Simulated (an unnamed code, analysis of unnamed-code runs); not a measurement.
## Substitutional B in diamond: charge-transition level, PBE: cost of one run

unnamed code; plane-wave PAW DFT, PBE; relaxation of all atoms of a defect supercell. The cell holds 64 atoms.

Contents of relax0/input.yaml:

```yaml
relax:
  f_tol: 0.02
  max_steps: 80
  random_displacement: { amplitude: 0.05, seed: 682 }
crystal:
  lattice:
    - [7.13348, 0.0, 0.0]
    - [0.0, 7.13348, 0.0]
    - [0.0, 0.0, 7.13348]
  atoms:
    - { symbol: C, position: [0.0, 0.0, 0.25] }
    - { symbol: C, position: [0.0, 0.25, 0.0] }
[... 5 atom lines left out ...]
    - { symbol: B, position: [0.375, 0.375, 0.375] }
[... 18 atom lines left out ...]
    - { symbol: C, position: [0.25, 0.5, 0.5] }
[... 14 atom lines left out ...]
    - { symbol: C, position: [0.5, 0.25, 0.5] }
[... 6 atom lines left out ...]
    - { symbol: C, position: [0.5, 0.5, 0.25] }
[... 14 atom lines left out ...]
    - { symbol: C, position: [0.875, 0.875, 0.875] }
  host:
    repeats: [2, 2, 2]
    atoms:
      - { symbol: C, position: [0.0, 0.0, 0.5] }
      - { symbol: C, position: [0.0, 0.5, 0.0] }
      # ... 6 more atoms of the perfect host
basis:
  ecutwfc: 420
  xc_grid: 2
hamiltonian:
  xc: pbe
kpoints:
  mp_grid: { grid: [1, 1, 1], shift: [0.25, 0.25, 0.25] }
magnetization:
  spin_polarized: true
  initial_magnetization: 1
  spin_locking: { lock_magnetization: hard }
scf:
  occupations: { method: fermi_dirac, width: 0.01 }
  max_iter: 120
output:
  forces: true
  charged_corrections:
    epsilon: 5.84
    static_epsilon: 5.84
    defect_position: [0.375, 0.375, 0.375]
checkpoint:
  write: "../relax0.run"
  compress: false
  write_wavefunctions: true
  write_every: 100000
```

On the command line:

```sh
$ dft run input.yaml --threads 2 --pin off --max-ram 3768MiB --backend cpu --events-out ev --progress --plain --runs-dir out
```

For reference, a run of the same kind (64 atoms, 1 k-point, 192 bands and 7,123 plane waves; 25 SCF cycles) took 30 s and 0.68 GiB on the same hardware.

**Question.** How long does this run take on 2 threads of Arm Neoverse V1, shared host, and how much memory does it need?

A cutoff of 420 eV is a sphere of radius 10.5 Å⁻¹, so a cell of 363 Å³ holds about V·G³/6π² = 7,094 plane waves. The run has 1 k-point, 192 bands, 7,123 plane waves and two spins. Taking the work of a cycle as k-points × spins × bands × plane waves, that is 2 times the reference, or 59 s at the reference's 25 cycles. The run needed 58 SCF cycles over 10 ionic steps, which makes it about 2.3 min. One copy of the wavefunctions takes 0.041 GiB at 16 bytes a coefficient, against 0.02 GiB in the reference; grids, projectors and work arrays come on top. Measured: about 1.9 min, with a peak of 1 GiB. The estimate holds within 25 %.

[Logs are printed without paths, hosts, clocks, repeated set-up lines and the standing remarks that a program may print on its own settings, such as how far it seeks lower states.]

[Hosts, paths, dates, database ids (printed as entryN), source tags and the programs' standing remarks are cut or masked in the printed files.]

[For some hosts the program warned that the k-mesh of the response run may be too coarse for force constants and the static dielectric constant; such warnings are not shown here.]
